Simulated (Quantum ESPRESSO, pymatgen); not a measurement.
# How much do settings move the PBEsol cell of FeCO3 (Siderite)?

A determination of FeCO3 (Siderite) (doi:10.1524/zkri.1981.156.3-4.233, 1981; from the Crystallography Open Database) has the symmetry R-3c by its coordinates and, in the standard setting, a = 4.6916 Å, c = 15.3796 Å; the temperature isn't stated. Of 2 other database entries left by a screen for date, conditions and known doubts (one for each paper, copies merged, outliers from papers on other subjects dropped), 2 agree within 0.3 % on the edges; their volumes differ by -0.2 to -0.2 %. An edge of 4.6909 Å at 300 K is reported in pmc:4284511. The runs start from another database entry of the same phase, not among these (a = 4.6940 Å, c = 15.4300 Å). The calculations give a static lattice, without the thermal and zero-point expansion that the measured cell holds, so a cell somewhat smaller than measured can be the better one. Before PBEsol is judged against this, how far do numerical settings move its result?

Calculated with Quantum ESPRESSO 7.5; plane-wave DFT, scalar-relativistic, without spin-orbit coupling; levels PBEsol, program as each step says.

**1. The starting structure**

Symmetry: R-3c, No. 167, trigonal system. The conventional cell has a = 4.694 Å, b = 4.694 Å, c = 15.430 Å, α = 90.00°, β = 90.00°, γ = 120.00°. Nearest to Fe lie 6 O at 2.15 Å. Nearest to C lie 3 O at 1.29 Å. Nearest to O lie 1 C at 1.29 Å and 2 Fe at 2.15 Å. Farther neighbours and most contacts between anions are not listed.

**2. PBEsol, the base run (Quantum ESPRESSO, GBRV 1.5 ultrasoft)**

The work starts with PBEsol at the base settings of this series. The cutoff is 544 eV.

The input, pw.in:

```
&control
  calculation = 'vc-relax'
  pseudo_dir = './'
  outdir = './tmp'
  disk_io = 'none'
  tstress = .true.
  tprnfor = .true.
  forc_conv_thr = 3.89e-04
  etot_conv_thr = 1.0e-4
  nstep = 60
/
&system
  ibrav = 0
  nat = 10
  ntyp = 3
  ecutwfc = 40
  ecutrho = 240
  occupations = 'smearing'
  smearing = 'fd'
  degauss = 0.00367
  nspin = 2
  starting_magnetization(1) = 0.60
/
&electrons
  conv_thr = 5.0e-08
  mixing_beta = 0.4
  electron_maxstep = 120
/
&ions
/
&cell
  press_conv_thr = 0.15
/
ATOMIC_SPECIES
  Fe 55.845 fe_pbesol_v1.5.uspp.F.UPF
  C 12.011 c_pbesol_v1.2.uspp.F.UPF
  O 15.999 o_pbesol_v1.2.uspp.F.UPF
CELL_PARAMETERS angstrom
  2.34700000 1.35504108 5.14333333
  -2.34700000 1.35504108 5.14333333
  0.00000000 -2.71008216 5.14333333
ATOMIC_POSITIONS crystal
  Fe 0.00000000 0.00000000 0.00000000
  Fe 0.50000000 0.50000000 0.50000000
  C 0.25000000 0.25000000 0.25000000
  C 0.75000000 0.75000000 0.75000000
  O 0.52440000 0.97560000 0.25000000
  O 0.25000000 0.52440000 0.97560000
  O 0.97560000 0.25000000 0.52440000
  O 0.47560000 0.02440000 0.75000000
  O 0.75000000 0.47560000 0.02440000
  O 0.02440000 0.75000000 0.47560000
K_POINTS automatic
  7 7 7 0 0 0
```

The run is started by

```console
> OMP_NUM_THREADS=1 mpirun -n 8 pw.x -nk 8 -in pw.in > pw.x.log
```

Log:

```text
Program PWSCF v.7.5 starts

     This program is part of the open-source Quantum ESPRESSO suite
     for quantum simulation of materials; please cite
         "P. Giannozzi et al., J. Phys.:Condens. Matter 21 395502 (2009);
         "P. Giannozzi et al., J. Phys.:Condens. Matter 29 465901 (2017);
         "P. Giannozzi et al., J. Chem. Phys. 152 154105 (2020);
          URL
     in publications or presentations arising from this work. More details at

     Parallel version (MPI & OpenMP), running on       8 processor cores
     Number of MPI processes:                 8
     Threads/MPI process:                     1

     MPI processes distributed on     1 nodes
     52590 MiB available memory on the printing compute node when the environment starts

     Current dimensions of program PWSCF are:
     Max number of different atomic species (ntypx) = 10
     Max number of k-points (npk) =  40000
     Max angular momentum in pseudopotentials (lmaxx) =  4
     Message from routine setup:
     using ibrav=0 with symmetry is DISCOURAGED, use correct ibrav instead

     K-points division:     npool     =       8
     Subspace diagonalization in iterative solution of the eigenvalue problem:
     a serial algorithm will be used

     G-vector sticks info
     --------------------
     sticks:   dense  smooth     PW     G-vecs:    dense   smooth      PW
     Sum        1705    1129    351                41525    22575    3873

     Using Slab Decomposition

     bravais-lattice index     =            0
     lattice parameter (alat)  =      10.9862  a.u.
     unit-cell volume          =     662.3051 (a.u.)^3
     number of atoms/cell      =           10
     number of atomic types    =            3
     number of electrons       =        76.00
     number of Kohn-Sham states=           46
     kinetic-energy cutoff     =      40.0000  Ry
     charge density cutoff     =     240.0000  Ry
     scf convergence threshold =      5.0E-08
     mixing beta               =       0.4000
     number of iterations used =            8  plain     mixing
     energy convergence thresh.=      1.0E-04
     force convergence thresh. =      3.9E-04
     press convergence thresh. =      1.5E-01
     Exchange-correlation= SLA  PW   PSX  PSC
                           (   1   4  10   8   0   0   0)
     nstep                     =           60

     celldm(1)=  10.986190  celldm(2)=   0.000000  celldm(3)=   0.000000
     celldm(4)=   0.000000  celldm(5)=   0.000000  celldm(6)=   0.000000

     crystal axes: (cart. coord. in units of alat)
               a(1) = (   0.403706   0.233080   0.884701 )
               a(2) = (  -0.403706   0.233080   0.884701 )
               a(3) = (   0.000000  -0.466159   0.884701 )

     reciprocal axes: (cart. coord. in units 2 pi/alat)
               b(1) = (  1.238526  0.715063  0.376775 )
               b(2) = ( -1.238526  0.715063  0.376775 )
               b(3) = (  0.000000 -1.430127  0.376775 )

     PseudoPot. # 1 for Fe read from file:
     ./fe_pbesol_v1.5.uspp.F.UPF
     Pseudo is Ultrasoft + core correction, Zval = 16.0
     Generated by new atomic code, or converted to UPF format
     Using radial grid of  861 points,  6 beta functions with:
                l(1) =   0
                l(2) =   0
                l(3) =   1
                l(4) =   1
                l(5) =   2
                l(6) =   2
     Q(r) pseudized with  8 coefficients,  rinner =    1.000   1.000   1.000
                                                       1.000   1.000

     PseudoPot. # 2 for C  read from file:
     ./c_pbesol_v1.2.uspp.F.UPF
     Pseudo is Ultrasoft + core correction, Zval =  4.0
     Generated by new atomic code, or converted to UPF format
     Using radial grid of  721 points,  4 beta functions with:
                l(1) =   0
                l(2) =   0
                l(3) =   1
                l(4) =   1
     Q(r) pseudized with  8 coefficients,  rinner =    1.100   1.100   1.100

     PseudoPot. # 3 for O  read from file:
     ./o_pbesol_v1.2.uspp.F.UPF
     Pseudo is Ultrasoft + core correction, Zval =  6.0
     Generated by new atomic code, or converted to UPF format
     Using radial grid of  737 points,  5 beta functions with:
[...]
Q(r) pseudized with  8 coefficients,  rinner =    0.900   0.900   0.900
                                                       0.900   0.900

     atomic species   valence    mass     pseudopotential
     Fe               16.00    55.84500     Fe( 1.00)
     C                 4.00    12.01100     C ( 1.00)
     O                 6.00    15.99900     O ( 1.00)

     Starting magnetic structure
     atomic species   magnetization
     Fe              0.600
     C               0.000
     O               0.000

     12 Sym. Ops., with inversion, found ( 6 have fractional translation)

   Cartesian axes

     site n.     atom                  positions (alat units)
         1        Fe     tau(   1) = (   0.0000000   0.0000000   0.0000000  )
         2        Fe     tau(   2) = (   0.0000000   0.0000000   1.3270513  )
         3        C      tau(   3) = (   0.0000000   0.0000000   0.6635256  )
         4        C      tau(   4) = (   0.0000000  -0.0000000   1.9905769  )
[...]
Fe               16.00    55.84500     Fe( 1.00)
     C                 4.00    12.01100     C ( 1.00)
     O                 6.00    15.99900     O ( 1.00)

     Starting magnetic structure
     atomic species   magnetization
     Fe              0.252
     C               0.008
     O               0.021

     12 Sym. Ops., with inversion, found ( 6 have fractional translation)

   Cartesian axes

     site n.     atom                  positions (alat units)
         1        Fe     tau(   1) = (   0.0000000  -0.0000000  -0.0000000  )
         2        Fe     tau(   2) = (   0.0000000   0.0000000   1.2798659  )
         3        C      tau(   3) = (   0.0000000   0.0000000   0.6399329  )
         4        C      tau(   4) = (   0.0000000  -0.0000000   1.9197988  )
         5        O      tau(   5) = (  -0.1795599   0.2321334   1.4931769  )
         6        O      tau(   6) = (  -0.1112534  -0.2715702   1.4931769  )
         7        O      tau(   7) = (   0.2908134   0.0394368   1.4931769  )
         8        O      tau(   8) = (   0.1795599  -0.2321334   1.0665549  )
         9        O      tau(   9) = (   0.1112534   0.2715702   1.0665549  )
        10        O      tau(  10) = (  -0.2908134  -0.0394368   1.0665549  )

     number of k points=    44  Fermi-Dirac smearing, width (Ry)=  0.0037
     [... k-point list left out ...]

     Dense  grid:    39791 G-vectors     FFT dimensions: (  54,  54,  54)

     Smooth grid:    21673 G-vectors     FFT dimensions: (  48,  48,  48)

     Estimated max dynamical RAM per process >     100.37 MB

     Estimated total dynamical RAM >     666.92 MB

     Check: negative core charge=   -0.000016
     Generating pointlists ...

     Initial potential from superposition of free atoms

     starting charge      73.9999, renormalised to      76.0000
     Starting wfcs are   58 randomized atomic wfcs

[...]
per-process dynamical memory:    78.5 Mb

     Self-consistent Calculation

[...]
total energy              =    -716.72197807 Ry
[...]
iteration # 12     ecut=    40.00 Ry     beta= 0.40
     Davidson diagonalization with overlap
     ethr =  4.13E-10,  avg # of iterations =  2.0

     total cpu time spent up to now is      472.4 secs

     total energy              =    -716.72197846 Ry
     estimated scf accuracy    <       0.00000002 Ry

     total magnetization       =     8.00 Bohr mag/cell
     absolute magnetization    =     8.01 Bohr mag/cell

     iteration # 13     ecut=    40.00 Ry     beta= 0.40
     Davidson diagonalization with overlap
     ethr =  2.02E-11,  avg # of iterations =  2.0

     total cpu time spent up to now is      477.2 secs

     total energy              =    -716.72197850 Ry
     estimated scf accuracy    <       0.00000001 Ry

     total magnetization       =     8.00 Bohr mag/cell
     absolute magnetization    =     8.01 Bohr mag/cell

     iteration # 14     ecut=    40.00 Ry     beta= 0.40
     Davidson diagonalization with overlap
     ethr =  1.82E-11,  avg # of iterations =  2.0

     total cpu time spent up to now is      481.7 secs

     total energy              =    -716.72197853 Ry
     estimated scf accuracy    <          1.2E-09 Ry

     total magnetization       =     8.00 Bohr mag/cell
     absolute magnetization    =     8.01 Bohr mag/cell

     iteration # 15     ecut=    40.00 Ry     beta= 0.40
     Davidson diagonalization with overlap
     ethr =  1.62E-12,  avg # of iterations =  2.1

     total cpu time spent up to now is      486.5 secs

     total energy              =    -716.72197854 Ry
     estimated scf accuracy    <          7.5E-10 Ry

     total magnetization       =     8.00 Bohr mag/cell
     absolute magnetization    =     8.01 Bohr mag/cell

     iteration # 16     ecut=    40.00 Ry     beta= 0.40
     Davidson diagonalization with overlap
     ethr =  9.88E-13,  avg # of iterations =  2.0

     Magnetic moment per site  (integrated on atomic sphere of radius R)
[...]
atom   6 (R=0.091)  charge=  3.3029  magn=  0.0690
     atom   7 (R=0.091)  charge=  3.3029  magn=  0.0690
     atom   8 (R=0.091)  charge=  3.3029  magn=  0.0690
     atom   9 (R=0.091)  charge=  3.3029  magn=  0.0690
     atom  10 (R=0.091)  charge=  3.3029  magn=  0.0690

     total cpu time spent up to now is      491.1 secs

     End of self-consistent calculation
     [... eigenvalues left out ...]
     the Fermi energy is    10.1297 ev

!    total energy              =    -716.72197854 Ry
     estimated scf accuracy    <          4.2E-11 Ry
     smearing contrib. (-TS)   =      -0.00607233 Ry
     internal energy E=F+TS    =    -716.71590621 Ry

     The total energy is F=E-TS. E is the sum of the following terms:
     one-electron contribution =    -386.03355408 Ry
     hartree contribution      =     231.22889830 Ry
     xc contribution           =    -108.53406078 Ry
     ewald contribution        =    -453.37718965 Ry

     total magnetization       =     8.00 Bohr mag/cell
     absolute magnetization    =     8.01 Bohr mag/cell

     convergence has been achieved in  16 iterations

     Forces acting on atoms (cartesian axes, Ry/au):

[...]
atom    6 type  3   force =    -0.00002653    0.00004594    0.00000000
     atom    7 type  3   force =    -0.00002653   -0.00004594   -0.00000000
     atom    8 type  3   force =    -0.00005305   -0.00000000   -0.00000000
     atom    9 type  3   force =     0.00002653   -0.00004594    0.00000000
     atom   10 type  3   force =     0.00002653    0.00004594    0.00000000

     Total force =     0.000130     Total SCF correction =     0.000004

     Computing stress (Cartesian axis) and pressure

          total   stress  (Ry/bohr**3)                   (kbar)     P=        0.22
   0.00000110   0.00000000   0.00000000            0.16        0.00        0.00
   0.00000000   0.00000110  -0.00000000            0.00        0.16       -0.00
   0.00000000   0.00000000   0.00000236            0.00        0.00        0.35

     Message from routine punch:
     Nothing written, as per user request (disk_io='none')

     [... timings left out ...]
=------------------------------------------------------------------------------=
   JOB DONE.
=------------------------------------------------------------------------------=
```

It took 8.2 min on 8 MPI ranks of Arm Neoverse V1, shared host; peak memory 1.3 GiB.

Relaxation path:

```csv
step,energy less that of the first step (eV),largest force (eV/Å),volume (Å³)
1,0.0000,0.5440,98.14
2,-0.0470,0.0825,96.87
3,-0.0736,0.0438,93.16
4,-0.0786,0.0490,94.08
5,-0.0796,0.0526,94.11
6,-0.0805,0.0458,94.09
7,-0.0815,0.0337,94.03
8,-0.0823,0.0128,93.95
9,-0.0825,0.0000,93.89
10,-0.0768,0.0014,93.89
```

```csv
"conventional cell, symmetrised",before,after,change
a (Å),4.694,4.675,-0.4 %
b (Å),4.694,4.675,-0.4 %
c (Å),15.430,14.881,-3.6 %
volume (Å³/atom),9.81,9.39,-4.3 %
```

The atoms that moved most (Å, as changes of fractional coordinates times the final cell):

```csv
atom,dx,dy,dz,length
O5,0.011,0.000,0.000,0.011
O8,-0.011,0.000,0.000,0.011
O7,-0.005,-0.009,0.000,0.011
O6,-0.005,0.009,0.000,0.011
O10,0.005,0.009,0.000,0.011
O9,0.005,-0.009,0.000,0.011
```

Final coordinates:

```
Fe C O
1.0
     2.33747    1.34954    4.96045
    -2.33747    1.34954    4.96045
     0.00000   -2.69908    4.96045
Fe C O
2 2 6
Direct
  0.00000 0.00000 0.00000
  0.50000 0.50000 0.50000
  0.25000 0.25000 0.25000
  0.75000 0.75000 0.75000
  0.52670 0.97330 0.25000
  0.25000 0.52670 0.97330
  0.97330 0.25000 0.52670
  0.47330 0.02670 0.75000
  0.75000 0.47330 0.02670
  0.02670 0.75000 0.47330
```

Quantum ESPRESSO ends a cell relaxation with one calculation on a basis chosen anew, whose energy isn't comparable with those of the walk. The program keeps the symmetry of the start, so no distortion to lower symmetry was tested.

Conventional cell: a = 4.6749 Å (-0.36 %), c = 14.8814 Å (-3.24 %); volume 9.389 Å³ an atom; total moment 8.00 μB a primitive cell.

PBEsol: volume error -3.9 %. Part of it may come from the ferromagnetic order that the start imposes.

**3. PBEsol, k-mesh 4×4×4**

This run takes the base input with another k-mesh, to see whether the cell has converged in Brillouin-zone sampling.

pw.in, as its differences from that of step 2:

```diff
@@ -53,2 +53,2 @@
 K_POINTS automatic
-  7 7 7 0 0 0
+  4 4 4 0 0 0
```

Log:

```text
[banner, memory and clock lines left out]
Program PWSCF v.7.5 starts

          URL

     Message from routine setup:
     using ibrav=0 with symmetry is DISCOURAGED, use correct ibrav instead

     G-vector sticks info

     bravais-lattice index     =            0
     lattice parameter (alat)  =      10.9862  a.u.
     unit-cell volume          =     662.3051 (a.u.)^3
     number of atoms/cell      =           10
[...]
Computing stress (Cartesian axis) and pressure

          total   stress  (Ry/bohr**3)                   (kbar)     P=        0.28
[...]
0.00000000   0.00000146  -0.00000000            0.00        0.22       -0.00
  -0.00000000  -0.00000000   0.00000280           -0.00       -0.00        0.41

     Message from routine punch:
     Nothing written, as per user request (disk_io='none')

     [... timings left out ...]
[key lines of the parts left out:]
!    total energy              =    -716.72204777 Ry
total magnetization       =     8.00 Bohr mag/cell
the Fermi energy is    10.1353 ev
convergence has been achieved in  15 iterations
```

The job ended after 3.4 min (8 MPI ranks; peak memory 1.1 GiB; 27 min of CPU time).

Conventional cell: a = 4.6753 Å (-0.35 %), c = 14.8742 Å (-3.29 %); volume 9.386 Å³ an atom; total moment 8.00 μB a primitive cell.

PBEsol, k-mesh 4×4×4: volume error -4.0 %, against -3.9 % for PBEsol; the edges move by 0.05 % at most.

**4. PBEsol, k-mesh 5×5×5**

This run takes the base input with another k-mesh, to see whether the cell has converged in Brillouin-zone sampling.

pw.in, as its differences from that of step 3:

```diff
@@ -53,2 +53,2 @@
 K_POINTS automatic
-  4 4 4 0 0 0
+  5 5 5 0 0 0
```

Log:

```text
[banner, memory and clock lines left out]
Program PWSCF v.7.5 starts

          URL

     Message from routine setup:
     using ibrav=0 with symmetry is DISCOURAGED, use correct ibrav instead

     G-vector sticks info

     bravais-lattice index     =            0
     lattice parameter (alat)  =      10.9862  a.u.
     unit-cell volume          =     662.3051 (a.u.)^3
     number of atoms/cell      =           10
[...]
Computing stress (Cartesian axis) and pressure

          total   stress  (Ry/bohr**3)                   (kbar)     P=        0.23
[...]
0.00000000   0.00000109   0.00000000            0.00        0.16        0.00
   0.00000000  -0.00000000   0.00000243            0.00       -0.00        0.36

     Message from routine punch:
     Nothing written, as per user request (disk_io='none')

     [... timings left out ...]
[key lines of the parts left out:]
!    total energy              =    -716.72201449 Ry
total magnetization       =     8.00 Bohr mag/cell
the Fermi energy is    10.1308 ev
convergence has been achieved in  16 iterations
```

Run time: 3.9 min. Hardware: 8 MPI ranks; peak memory 1.1 GiB; 31 min of CPU time.

Conventional cell: a = 4.6749 Å (-0.36 %), c = 14.8806 Å (-3.24 %); volume 9.388 Å³ an atom; total moment 8.00 μB a primitive cell.

PBEsol, k-mesh 5×5×5: volume error -3.9 %, against -3.9 % for PBEsol; the edges move by 0.00 % at most.

[end of part 1 of 2]

[Logs are printed without paths, hosts, clocks, repeated set-up lines and the standing remarks that a program may print on its own settings, such as how far it seeks lower states.]

[Hosts, paths, dates, database ids (printed as entryN), source tags and the programs' standing remarks are cut or masked in the printed files.]

[Quantum ESPRESSO's closing line is left out.]
